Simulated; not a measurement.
## H_i (6-fold void) (0) in a 96-atom cell of MgH2 (Pbcn)

Wanted: the geometry of H_i (6-fold void) at charge 0 in MgH2 (Pbcn), and the states that it brings. We take a cell of 96 host atoms with 1 H put in.

Calculated with an electronic-structure code; plane-wave PAW DFT, PBEsol; relaxation and single points of a defect supercell.

### 1. The starting structure

The cell holds 97 atoms: 32 Mg and 65 H. Cell: a = 8.952 Å, b = 10.787 Å, c = 9.789 Å, α = 90.0°, β = 90.0°, γ = 90.0°. It derives from MgH2 (space group Pbcn). Nearest the centre at fractional (0.000, 0.437, 0.375): H97 at 0.00 Å, H81 at 1.93 Å, H36 at 1.93 Å, H55 at 1.96 Å, H6 at 1.96 Å, H53 at 2.02 Å, H20 at 2.02 Å, Mg1 at 2.25 Å.

Known beforehand: the electronic dielectric constant, (4.23, 4.33, 4.34), and the static one, (11.82, 11.40, 11.83), from a response run on this crystal (DFPT, PBEsol) at that run's own cell.

The cell's shortest repeat is 9.0 Å.

The total moment is held at 1 μB.

### 2. Relaxation, PBEsol

Each atom starts 0.05 Å or so off its site in a random direction: a symmetric start keeps its symmetry, and would miss off-centre moves and Jahn–Teller distortions. Forces are taken at one point at (¼, ¼, ¼). The electron count is odd, so at least one spin is unpaired; this run locks the moment at 1 μB.

File q0_M1.relax/input.yaml:

```yaml
crystal:
  lattice:
    - [4.47603151, 0.0, 0.0]
    - [0.0, 5.39366888, 0.0]
    - [0.0, 0.0, 4.89464524]
  atoms:
    - { symbol: Mg, position: [0.5, 0.83046813, 0.75] }
    - { symbol: Mg, position: [0.0, 0.66953187, 0.25] }
    - { symbol: Mg, position: [0.5, 0.16953187, 0.25] }
    - { symbol: Mg, position: [0.0, 0.33046813, 0.75] }
    - { symbol: H, position: [0.72999586, 0.8939272, 0.42110026] }
    - { symbol: H, position: [0.22999586, 0.6060728, 0.57889974] }
    - { symbol: H, position: [0.77000414, 0.6060728, 0.92110026] }
    - { symbol: H, position: [0.27000414, 0.8939272, 0.07889974] }
    - { symbol: H, position: [0.72999586, 0.1060728, 0.92110026] }
    - { symbol: H, position: [0.22999586, 0.3939272, 0.07889974] }
    - { symbol: H, position: [0.77000414, 0.3939272, 0.42110026] }
    - { symbol: H, position: [0.27000414, 0.1060728, 0.57889974] }
  supercell: [2, 2, 2]
  defects: [{ interstitial: { symbol: H, position: [0.0, 0.43716, 0.375] } }]
basis:
  ecutwfc: 420
  xc_grid: 2
hamiltonian:
  xc: pbesol
kpoints:
  mp_grid: { grid: [1, 1, 1], shift: [0.25, 0.25, 0.25] }
magnetization:
  spin_polarized: true
  initial_magnetization: 1
  spin_locking: { lock_magnetization: hard }
scf:
  occupations: { method: fixed }
  max_iter: 100
output:
  forces: true
  charged_corrections: { epsilon: [4.23, 4.33, 4.34], static_epsilon: [11.82, 11.4, 11.83] }
relax:
  f_tol: 0.02
  max_steps: 80
  random_displacement: { amplitude: 0.05, seed: 9061 }
checkpoint:
  write: "../q0_M1.relax.run"
  compress: false
  write_wavefunctions: true
  write_every: 100000
```

On the command line:

```sh
$ dft run input.yaml --threads 4 --pin off --max-ram 7536MiB --backend cpu --events-out ev --progress --plain --runs-dir out
```

Numbers of over 12 decimals in the logs are rounded to 6 here.

The log of the run:

```text
[... repeated set-up lines and file paths are left out, and long positions are rounded to six places ...]
Engine: dft, aarch64-unknown-linux-gnu
Pseudopotentials: kind: paw
Pseudopotential: Mg, paw, valence charge 10, recommended cutoff 420 eV (normal), Mg.paw
Pseudopotential: H, paw, valence charge 1, recommended cutoff 420 eV (normal), H.paw
Functional definition: PBEsol
  exchange = pbesol_x
  correlation = pbesol_c
Crystal: 97 atoms, lattice volume = 945.341 Å³
Basis set: ecut = 420 eV, 18469 PW (Γ), exchange–correlation on 120×150×144 points (8 copies of the dense FFT grid, shifted against one another)
Bands: 290, of which v1, the nominal top of the filled ones, is band 193 counted from 1 (192 counted from 0)
Symmetry: 1 space group operations
k-points: 1
Non-local potential: Mg, projectors of the file, l = 0: 3, l = 1: 2, l = 2: 1
Non-local potential: H, projectors of the file, l = 0: 2, l = 1: 1
PAW form: soft (Blöchl's): semilocal exchange-correlation on the pseudo side does not see the compensation charge
PAW frozen core: Mg, regenerated for the run's functional, and the local potential with it (the file was generated under x = pbe(κ = 0.804, μ = 0.219515), c = pbe(β = 0.066725))
PAW one-centre angular grid: Mg, 110 points (default); XC on 64 Gauss nodes
PAW one-centre angular grid: H, 110 points (default); XC on 64 Gauss nodes
Initial density: superposition of atomic densities (chi_scale 0.1, normalization cell, long waves kept (reshape's long-wave potential 0.02 eV rms))
Starting moments: Σ|m| = 1 μB on 97 of 97 sites
Initial wavefunctions: pseudopotential atomic-orbital guess
Functional: x = pbesol(κ = 0.804, μ = 0.123457), c = pbesol(β = 0.046)
SCF iter   1: F=—  HF=-62237.178463 eV  |F-HF|=—  |Δ(HF+E_count)|=         —  Δρ=4.01e-2 (↑4.01e-2 ↓3.95e-2)  dr2=5.31e1  dr2_m=1.85e-1  M=1.000 μB ∫|m|=1.033 μB  β_m=0.30  ethr=3.10e-3  ⟨swp⟩=5.0  Hψ=1590  notcnv=0  defer=187
preconditioner: auto → Resta (q_TF=auto, 2.349 Å⁻¹)  ε∞=2.4  [insulator: Δε(μ)=2.269 eV  Ē_g=11.420 eV  n_scr=208 (ndim 8)  ℏωp=13.7 eV  f_vac=0.000  ε∞_Penn≈2.4]
spin=Collinear: Resta preconditioning applied to the charge; magnetization (m = ρ↑ − ρ↓) channel mixes plain (no charge-response kernel on spin).
SCF iter   2: F=—  HF=-62226.644156 eV  |F-HF|=—  |Δ(HF+E_count)|=    1.05e1  Δρ=2.69e-2 (↑2.69e-2 ↓2.66e-2)  dr2=2.51e1  dr2_m=1.02e-1  M=1.000 μB ∫|m|=1.028 μB  β_m=0.62  ethr=3.10e-3  ⟨swp⟩=2.0  Hψ=608  notcnv=0  defer=183
SCF iter   3: F=—  HF=-62217.546206 eV  |F-HF|=—  |Δ(HF+E_count)|=    9.10e0  Δρ=2.63e-3 (↑2.63e-3 ↓2.58e-3)  dr2=1.16e-1  dr2_m=2.06e-3  M=1.000 μB ∫|m|=1.051 μB  β_m=0.69  ethr=3.10e-3  ⟨swp⟩=2.5  Hψ=545  notcnv=0  defer=182
SCF iter   4: F=—  HF=-62217.603701 eV  |F-HF|=—  |Δ(HF+E_count)|=   5.75e-2  Δρ=8.79e-4 (↑8.79e-4 ↓8.60e-4)  dr2=1.18e-2  dr2_m=3.54e-4  M=1.000 μB ∫|m|=1.058 μB  β_m=0.80  ethr=3.01e-5  ⟨swp⟩=4.0  Hψ=924  notcnv=0  defer=191
SCF iter   5: F=—  HF=-62217.613082 eV  |F-HF|=—  |Δ(HF+E_count)|=   9.38e-3  Δρ=7.64e-5 (↑6.89e-5 ↓7.64e-5)  dr2=1.39e-4  dr2_m=1.02e-5  M=1.000 μB ∫|m|=1.061 μB  β_m=0.89  ethr=3.06e-6  ⟨swp⟩=2.5  Hψ=963  notcnv=0  defer=191
SCF iter   6: F=—  HF=-62217.613049 eV  |F-HF|=—  |Δ(HF+E_count)|=   3.30e-5  Δρ=2.02e-5 (↑2.02e-5 ↓1.63e-5)  dr2=1.10e-5  dr2_m=8.55e-7  M=1.000 μB ∫|m|=1.062 μB  β_m=0.94  ethr=3.61e-8  ⟨swp⟩=2.5  Hψ=530  notcnv=0  defer=191
SCF iter   7: F=-62217.613056 eV  HF=-62217.613057 eV  |F-HF|=5.96e-7  |Δ(HF+E_count)|=   7.28e-6  Δρ=4.34e-6 (↑3.79e-6 ↓4.34e-6)  dr2=1.21e-6  dr2_m=2.70e-8  M=1.000 μB ∫|m|=1.062 μB  ethr=2.60e-9  ⟨swp⟩=3.5  Hψ=1132  notcnv=0
SCF 1 converged in 7 iterations: F = -62217.613056 eV  dr2 = 1.21e-6
  greatest PAW one-centre occupation: 1.000 electrons in one spin orbital (limit 2), on the Mg atom at site 13 (counted from 0), in its partial waves of l = 0
relax step   1: F+E_penalty+E_count = -62217.61305612 eV  Δ(F+E_penalty+E_count) = +0.000e0 eV  max|allowed force component| = 5.803e-1 eV/Å  Δτ_max = 0.0000 Å  (7 SCF iters, dr2 threshold 1.00e-5 eV, accepted)
[... the SCF cycles and remarks between the steps are left out from here to the last step ...]
relax step   2: F+E_penalty+E_count = -62218.00540770 eV  Δ(F+E_penalty+E_count) = -3.924e-1 eV  max|allowed force component| = 3.161e-1 eV/Å  Δτ_max = 0.1472 Å  (6 SCF iters, dr2 threshold 2.10e-5 eV, accepted)
relax step   3: F+E_penalty+E_count = -62218.27354192 eV  Δ(F+E_penalty+E_count) = -2.681e-1 eV  max|allowed force component| = 4.597e-2 eV/Å  Δτ_max = 0.2000 Å  (6 SCF iters, dr2 threshold 6.24e-6 eV, accepted)
SCF iter   1: F=—  HF=-62218.278329 eV  |F-HF|=—  |Δ(HF+E_count)|=         —  Δρ=4.07e-4 (↑4.07e-4 ↓3.69e-4)  dr2=4.51e-3  dr2_m=2.01e-4  M=1.000 μB ∫|m|=1.060 μB  β_m=0.30  ethr=1.05e-5  ⟨swp⟩=5.0  Hψ=882  notcnv=0  defer=191
SCF iter   2: F=—  HF=-62218.277901 eV  |F-HF|=—  |Δ(HF+E_count)|=   4.28e-4  Δρ=2.92e-4 (↑2.92e-4 ↓2.63e-4)  dr2=2.22e-3  dr2_m=1.10e-4  M=1.000 μB ∫|m|=1.060 μB  β_m=0.65  ethr=1.17e-6  ⟨swp⟩=1.5  Hψ=597  notcnv=0  defer=190
SCF iter   3: F=—  HF=-62218.277568 eV  |F-HF|=—  |Δ(HF+E_count)|=   3.33e-4  Δρ=2.09e-5 (↑2.09e-5 ↓1.97e-5)  dr2=1.49e-5  dr2_m=8.12e-7  M=1.000 μB ∫|m|=1.061 μB  β_m=0.78  ethr=5.76e-7  ⟨swp⟩=2.5  Hψ=615  notcnv=0  defer=191
SCF iter   4: F=—  HF=-62218.277435 eV  |F-HF|=—  |Δ(HF+E_count)|=   1.33e-4  Δρ=5.53e-6 (↑5.53e-6 ↓4.33e-6)  dr2=6.46e-7  dr2_m=3.93e-8  M=1.000 μB ∫|m|=1.061 μB  β_m=0.89  ethr=3.87e-9  ⟨swp⟩=2.0  Hψ=716  notcnv=0  defer=184
iter 5 did not close the SCF: its close was put off for a magnetic moment that had not settled (scf_convergence_deferred on its scf_iter line)
SCF iter   5: F=-62218.277435 eV  HF=-62218.277435 eV  |F-HF|=6.12e-9  |Δ(HF+E_count)|=   2.34e-7  Δρ=7.80e-7 (↑7.59e-7 ↓7.80e-7)  dr2=1.73e-8  dr2_m=1.12e-9  M=1.000 μB ∫|m|=1.061 μB  β_m=0.93  ethr=2.60e-11  ⟨swp⟩=4.0  Hψ=1374  notcnv=0
SCF iter   6: F=-62218.277435 eV  HF=-62218.277435 eV  |F-HF|=1.67e-10  |Δ(HF+E_count)|=   9.25e-9  Δρ=2.02e-7 (↑2.02e-7 ↓1.56e-7)  dr2=8.42e-10  dr2_m=4.95e-11  M=1.000 μB ∫|m|=1.061 μB  ethr=4.49e-12  ⟨swp⟩=1.0  Hψ=1363  notcnv=0
SCF 4 converged in 6 iterations: F = -62218.277435 eV  dr2 = 8.42e-10
relax step   4: F+E_penalty+E_count = -62218.27743544 eV  Δ(F+E_penalty+E_count) = -3.894e-3 eV  max|allowed force component| = 1.301e-2 eV/Å  Δτ_max = 0.0178 Å  (6 SCF iters, accepted)
NSCF: frozen V_eff on 1 k-points
the band table was solved once a step of the walk had ended and its energy, with any forces and stress, was formed, with the checks that follow a solve (2718 applications of the Hamiltonian). They found nothing against the state; [...]
SCF converged after 6 iterations
Stability checked in part: among states of this total moment the steps that led to this state did not find it unstable. No probe was made; neither looks for a lower state of another moment (fixed_total_moment; see scf.lower_state_search)
Magnetization: 1.0000 μB (193.0000 up, 192.0000 down)
Absolute magnetization: 1.0609 μB (∫|ρ↑−ρ↓|, with the PAW one-centre terms)
Spin contamination: 0.0032 ħ² per cell (⟨S²⟩ above its minimum at these occupations)
Per-site moments (μB) at R_I (Å): [(0.000292636, 0.788466), (0.000688617, 0.783971), (2.2301442258856583e-5, 0.784468), [... 94 left out ...]
Free energy (F): -62218.277435 eV
Harris-Foulkes:  -62218.277435 eV  (|F-HF|=1.67e-10)
Internal energy: -62218.277435 eV  (E = F + TS)
E sigma→0 (E₀):  -62218.277435 eV
Fermi energy:    3.437656 (↑ 3.437656, ↓ 2.097298) eV
--- Per-component energies (eV) ---
  E_band       = -11863.664246
  E_kinetic    = 3324.708395
  E_local      = -54478.979454  (includes V_loc(G=0)·N_el)
  E_nonlocal   = 3155.976672
  E_hartree    = 19486.844400
  E_xc         = -1505.050530
  E_vxc        = -1956.299003  (∫ρ·V_xc dr)
  E_paw        = -9023.028633  (= ΣΔE_a)
  E_vpaw       = -882.679223  (= ΣTr[D̂ρ^β])
  E_aug_tail   = -0.080270  (compensation charges beyond the density's cutoff)
  E_ewald      = -23180.551607
  E_core_change = 1.883593  (= ΣΔE_core)
  E_smearing   = -0.000000  (= −TS)
  E_closure    = -0.000000  (closes the sum)
  Σ components = -62218.277435   (vs F -62218.277435, Δ=0.00e0)
--- Forces (eV/Å), atoms counted from 1 ---
  atom   1  Mg    -0.00047358    -0.00495434     0.00129866
  atom   2  Mg    -0.00134081     0.00141044    -0.00433199
  [... 3 atoms left out ...]
  atom   6  H     -0.00464663    -0.00210448     0.00137564
  [... 13 atoms left out ...]
  atom  20  H      0.00360866     0.00406930    -0.00078272
  [... 7 atoms left out ...]
  atom  28  Mg     0.00020151     0.01300625     0.00257912
  [... 7 atoms left out ...]
  atom  36  H     -0.00525357     0.00481433     0.00072555
  [... 12 atoms left out ...]
  atom  49  Mg    -0.00787779    -0.01025770    -0.00523891
  [... 3 atoms left out ...]
  atom  53  H      0.00160977    -0.00028006     0.00345818
  [... 1 atom left out ...]
  atom  55  H      0.00380931     0.00106534     0.00070611
  [... 25 atoms left out ...]
  atom  81  H      0.00702260    -0.00385088    -0.00070842
  [... 15 atoms left out ...]
  atom  97  H      0.00592048    -0.00081769     0.00128547
  max |Σ_I F_I| component: 6.65e-6 eV/Å
--- Band table (eV) ---
  k-point 0 ↑: bands = ["-71.1096", "-71.1091", "-71.1077", "-71.0925", [... 282 left out ...] "13.2720", "13.3767", "13.4648", "13.4996"]
  k-point 0 ↓: bands = ["-71.1105", "-71.1095", "-71.1081", "-71.0920", [... 282 left out ...] "13.3150", "13.3988", "13.4879", "13.5151"]
--- Relaxed structure (4 steps of the walk, 4 accepted, 0 SCFs on fresh bases) ---
  F+E_penalty+E_count = -62218.27743544 eV   max|allowed force component| = 1.301e-2 eV/Å
  atoms:
    - { symbol: Mg, position: [0.247890, 0.415023, 0.374730] }
    - { symbol: Mg, position: [0.001199, 0.334086, 0.124698] }
    [... 3 atoms left out ...]
    - { symbol: H, position: [0.119869, 0.298035, 0.286316] }
    [... 13 atoms left out ...]
    - { symbol: H, position: [0.140117, 0.443950, 0.545204] }
    [... 7 atoms left out ...]
    - { symbol: Mg, position: [0.000184, 0.664333, 0.374752] }
    [... 7 atoms left out ...]
    - { symbol: H, position: [0.141020, 0.556855, 0.285607] }
    [... 12 atoms left out ...]
    - { symbol: Mg, position: [0.752841, 0.415239, 0.375211] }
    [... 3 atoms left out ...]
    - { symbol: H, position: [0.859541, 0.443873, 0.203909] }
    [... 1 atom left out ...]
    - { symbol: H, position: [0.880755, 0.297756, 0.463716] }
    [... 25 atoms left out ...]
    - { symbol: H, position: [0.858770, 0.557481, 0.463877] }
    [... 15 atoms left out ...]
    - { symbol: H, position: [-0.000807, 0.462837, 0.374284] }
```

The job ended after 99 s (4 threads of Arm Neoverse V1, shared host; peak memory 2.9 GiB).

Step by step:

```csv
step,energy less that of the first step (eV),largest force component (eV/Å)
1,0.0000,0.5803
2,-0.3924,0.3161
3,-0.6605,0.0460
4,-0.6644,0.0130
```

The atoms that moved most (Å, from the sites as typed, ahead of the random displacement, the mean shift of all atoms taken out):

```csv
atom,dx,dy,dz,length
H97,-0.009,0.278,-0.006,0.279
H53,-0.051,-0.032,-0.064,0.088
H81,-0.058,0.049,0.033,0.083
H20,0.044,-0.031,0.057,0.078
H36,0.052,0.042,-0.037,0.077
H55,-0.040,-0.056,0.032,0.076
H6,0.042,-0.053,-0.030,0.074
Mg27,0.035,0.016,-0.033,0.051
```

The largest force component ends at 0.0130 eV/Å, within the tolerance of 0.02 eV/Å. The energy fell by 0.66 eV, counted from the randomly displaced start.

Neighbours of H97 at the end:

```csv
atom,distance (Å)
H81,1.842
H36,1.842
H53,2.094
H20,2.105
Mg28,2.174
H55,2.250
H6,2.251
Mg49,2.264
Mg1,2.285
```

[end of part 1 of 2]

[Logs are printed without paths, hosts, clocks, repeated set-up lines and the standing remarks that a program may print on its own settings, such as how far it seeks lower states.]

[Hosts, paths, dates, database ids (printed as entryN), source tags and the programs' standing remarks are cut or masked in the printed files.]

[A defect's name tells the site on which it was built; relaxed atoms can leave that site.]

[For some hosts the program warned that the k-mesh of the response run may be too coarse for force constants and the static dielectric constant; such warnings are not shown here.]
